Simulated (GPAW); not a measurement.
**SnS2: changed settings of a GW run in GPAW**

A base run on SnS2, then changed inputs.

Main program and level: GPAW 26.7.0; PBE and many-body steps on it, plane waves.

The database entry behind the starting cell differs from later determinations by our own check (c about 0.5 % short), so it need not match the best structure at ambient conditions.

## Step 1: The starting structure

The cell holds 3 atoms: 1 Sn and 2 S. Cell: a = 3.639 Å, b = 3.639 Å, c = 13.900 Å, α = 90.0°, β = 90.0°, γ = 120.0°. It derives from SnS2. Vacuum lies along c.

As a file:

```xyz
3
Lattice="3.6390 0.0000 0.0000 -1.8195 3.1515 0.0000 0.0000 0.0000 13.9000" Properties=species:S:1:pos:R:3
Sn    0.0000    0.0000    6.9500
S     0.0000    2.1010    8.4170
S     1.8195    1.0505    5.4830
```

## Step 2: Base

This step: GPAW 26.7.0; G0W0 on PBE, plane waves, PAW.

Now the one-shot GW correction: screening in the RPA, then the self-energy of the levels asked for.

The input, run.py:

```python
import json
import numpy as np
from gpaw.mpi import world
from gpaw.response.g0w0 import G0W0

gw = G0W0('full.gpw',
    filename='gw',
    kpts=[0, 1, 9],
    bands=(11, 15),
    ecut=24,
    nbands=42,
    truncation='2D',
    integrate_gamma='sphere',
    q0_correction=True,
    frequencies={'type': 'nonlinear', 'domega0': 0.15, 'omega2': 15.0},
    eta=0.1,
    nblocksmax=True)
gw.calculate()
res = {mode: {k: v for k, v in r.items() if k != 'sigma_eskwn'}
       for mode, r in gw.all_results.items()}

if world.rank == 0:
    with open('result.json', 'w') as f:
        json.dump(res, f, default=lambda x: x.tolist())
```

Launch:

```console
$ mpirun -n 4 gpaw python run.py
```

Numbers of over 12 decimals in the logs are rounded to 6 here.

What it wrote:

```text
Using integrator: PointIntegrator
NonLinearFrequencyDescriptor(from 0.000 to 42.251 eV, 131 points)
Nonperiodic BCs:  [False False  True]
Using integrator: PointIntegrator
NonLinearFrequencyDescriptor(from 0.000 to 42.251 eV, 131 points)
Nonperiodic BCs:  [False False  True]
Applying analytical 2D correction to W:
    Evaluating Gamma point contribution to W on a 17x17x1 grid
  ___  _ _ _
 |   || | | |
 | | || | | |
 |__ ||_____|
 |___|

BZ k-points: Symmetries present (total): 12

  [... matrices ...]
81 k-points: 9 x 9 x 1 Monkhorst-Pack grid
12 k-points in the irreducible part of the Brillouin zone
       k-points in crystal coordinates                weights
   0:     0.00000000    0.00000000    0.00000000          1/81
   1:     0.11111111    0.00000000    0.00000000          6/81
   2:     0.22222222   -0.11111111    0.00000000          6/81
   3:     0.22222222    0.00000000    0.00000000          6/81
   4:     0.33333333   -0.11111111    0.00000000         12/81
   5:     0.33333333    0.00000000    0.00000000          6/81
   6:     0.33333333    0.33333333    0.00000000          2/81
   7:     0.44444444   -0.22222222    0.00000000          6/81
   8:     0.44444444   -0.11111111    0.00000000         12/81
   9:     0.44444444    0.00000000    0.00000000          6/81
          ...
  11:     0.44444444    0.44444444    0.00000000          6/81

Distributing spins, k-points and bands (1 x 3 x 4) over 1 process
Number of blocks: 4

Quasi particle states:
k-points (IBZ indices): [0, 1, 9]
Band range: (11, 15)
  [... matrices ...]
Computational parameters:
Plane wave cut-off: 24 eV
Number of bands: 42
Coulomb cutoff: 2D
Broadening: 0.1 eV

fxc modes: GW
Kernel: RPA
Using full-frequency real axis integration
Summing all q:

Calculating screened Coulomb potential
2D Coulomb truncation
NonLinearFrequencyDescriptor(from 0.000 to 42.251 eV, 131 points)
Removing empty qpoint cache files...

Calculating chi0 body with:
    Ground state adapter containing:
    Number of spins: 1
    Number of kpoints: 81
    Number of irreducible kpoints: 12
    Number of completely occupied states: 13
    Number of partially occupied states: 13
    Occupied states memory: 4.498901 M / cpu

    Linear response parametrization:
    q_c: [0.0, 0.0, 0.0]
    Number of frequency points: 131
    Planewave cutoff: 24.0
    Number of bands: 42
    Number of planewaves: 53
    Broadening (eta): 0.1
    comm.size: 4
    kncomm.size: 1
    blockcomm.size: 4

    Memory estimate of potentially large arrays:
        chi0_wGG: 1.403728 M / cpu
Integrating chi0 body.

Symmetries of q_c:
    Direct symmetries (Uq -> q): 12
    Indirect symmetries (TUq -> q): 0
In total 12 allowed symmetries.

  [... matrices ...]
12 groups of equivalent kpoints. 85.185185% reduction.

Integral kind: spectral function
Integrating chi0 head and wings.

Symmetries of q_c:
    Direct symmetries (Uq -> q): 12
    Indirect symmetries (TUq -> q): 0
In total 12 allowed symmetries.

  [... matrices ...]
12 groups of equivalent kpoints. 85.185185% reduction.

Integral kind: spectral function wings

Calculating chi0 body with:
    Ground state adapter containing:
    Number of spins: 1
    Number of kpoints: 81
    Number of irreducible kpoints: 12
    Number of completely occupied states: 13
    Number of partially occupied states: 13
[... the further q-points ...]

Results:
f:      Occupation numbers
eps:     KS-eigenvalues [eV]
vxc:     KS vxc [eV]
exx:     Exact exchange [eV]
sigma:   Self-energies [eV]
dsigma:  Self-energy derivatives
Z:       Renormalization factors
qp:      QP-energies [eV]

k-point 0 (0): (0.000, 0.000, 0.000)                GW
band       f     eps     vxc     exx   sigma  dsigma       Z      qp
                                                                   GW
  11   1.000  -2.062 -16.023 -18.333   2.277  -0.316   0.760  -2.087
  12   1.000  -2.062 -16.023 -18.333   2.277  -0.316   0.760  -2.087
  13   0.000   0.611 -15.085 -11.267  -1.788  -0.248   0.802   2.238
  14   0.000   1.921 -12.389  -8.035  -2.440  -0.239   0.807   3.466

k-point 1 (1): (0.111, 0.000, 0.000)                GW
band       f     eps     vxc     exx   sigma  dsigma       Z      qp
                                                                   GW
  11   1.000  -2.578 -15.347 -17.840   2.344  -0.329   0.753  -2.690
  12   1.000  -1.972 -15.984 -18.300   2.293  -0.312   0.762  -1.989
[...]
k-point 2 (9): (0.444, 0.000, 0.000)                GW
band       f     eps     vxc     exx   sigma  dsigma       Z      qp
                                                                   GW
[...]
12   1.000  -2.216 -15.719 -18.218   2.364  -0.323   0.756  -2.319
  13   0.000  -0.258 -14.195 -10.504  -1.699  -0.264   0.791   1.319
  14   0.000   2.881 -12.058  -7.551  -2.523  -0.257   0.795   4.459
```

The job ended after 66 s (4 MPI ranks of Arm Neoverse V1, shared host; peak memory 1.9 GiB).

This step gave:

| Quantity | Value |
| --- | --- |
| G0W0 gap on the points computed | 3.308 eV |
| least direct G0W0 gap on the computed points | 3.638 eV |
| Z at the valence top | 0.7620 |
| Z at the conduction bottom | 0.7913 |
| starting gap on the mesh | 1.714 eV |
| k of the valence top | 0.1111, 0, 0 |
| k of the conduction bottom | 0.4444, 0, 0 |

The gap on the mesh goes from 1.71 eV to 3.31 eV, a correction of +1.59 eV.

## Step 3: Bands and relbands together

run.py, as its differences from that of step 2:

```diff
@@ -9,4 +9,4 @@
     bands=(11, 15),
-    ecut=24,
-    nbands=42,
+    ecut=32,
+    nbands=65,
     truncation='2D',
@@ -16,3 +16,4 @@
     eta=0.1,
-    nblocksmax=True)
+    nblocksmax=True,
+    relbands=(-1, 1))
 gw.calculate()
```

Launch:

```console
$ mpirun -n 4 gpaw python run.py
```

What it wrote:

```text
Using integrator: PointIntegrator
NonLinearFrequencyDescriptor(from 0.000 to 50.846 eV, 142 points)
Nonperiodic BCs:  [False False  True]
Using integrator: PointIntegrator
NonLinearFrequencyDescriptor(from 0.000 to 50.846 eV, 142 points)
Nonperiodic BCs:  [False False  True]

--- the script ended with ---
ValueError: Use bands or relbands!
```

It took 13 s on 4 MPI ranks; peak memory 0.66 GiB.

The run stopped with an error after 13 s.

The program's words: ValueError: Use bands or relbands!

The fault put into this input: bands and relbands together.

## Step 4: The runs together

Times are wall times on 4 MPI ranks of Arm Neoverse V1, shared host, good to a factor of about two.

| run | mesh | bands | screening cutoff (eV) | DFT gap (eV) | gap on the mesh (eV) | direct (eV) | time |
| --- | --- | --- | --- | --- | --- | --- | --- |
| base | 9×9×1 | 42 | 24 | 1.714 | 3.308 | 3.638 | 66 s |

## Step 5: Results

```json
{"base": "3.308 eV", "known limits": "not at the basis limit; no spin-orbit coupling"}
```

Bands and cutoff are finite, so the gap is not at the basis limit. The miss can reach some tenths of an eV and take either sign; the mesh is an error of its own. These stock PAW sets were not made for GW. In the G0W0 run levels were corrected at 3 k points alone, so a gap called «on the mesh» is the least over those, and an edge elsewhere would be missed. A denser mesh or path gives a starting gap of 1.65 eV: the GW mesh misses a band edge, so its gaps are not the fundamental one. Mesh or cutoff lie under what a gap needs, so these runs test behaviour and cost; their gaps are not to be quoted. The many-body steps are scalar-relativistic: spin-orbit coupling is not in them.

[Paths, hosts, dates, memory and timing lines, banners, echoed tables and standing remarks are left out of the program output.]

[Logs are printed without paths, hosts, clocks, repeated set-up lines and the standing remarks that a program may print on its own settings, such as how far it seeks lower states.]

[Runs of the session that timed out or met a known fault of the program may be left out.]

[Hosts, paths, dates, database ids (printed as entryN), source tags and the programs' standing remarks are cut or masked in the printed files.]
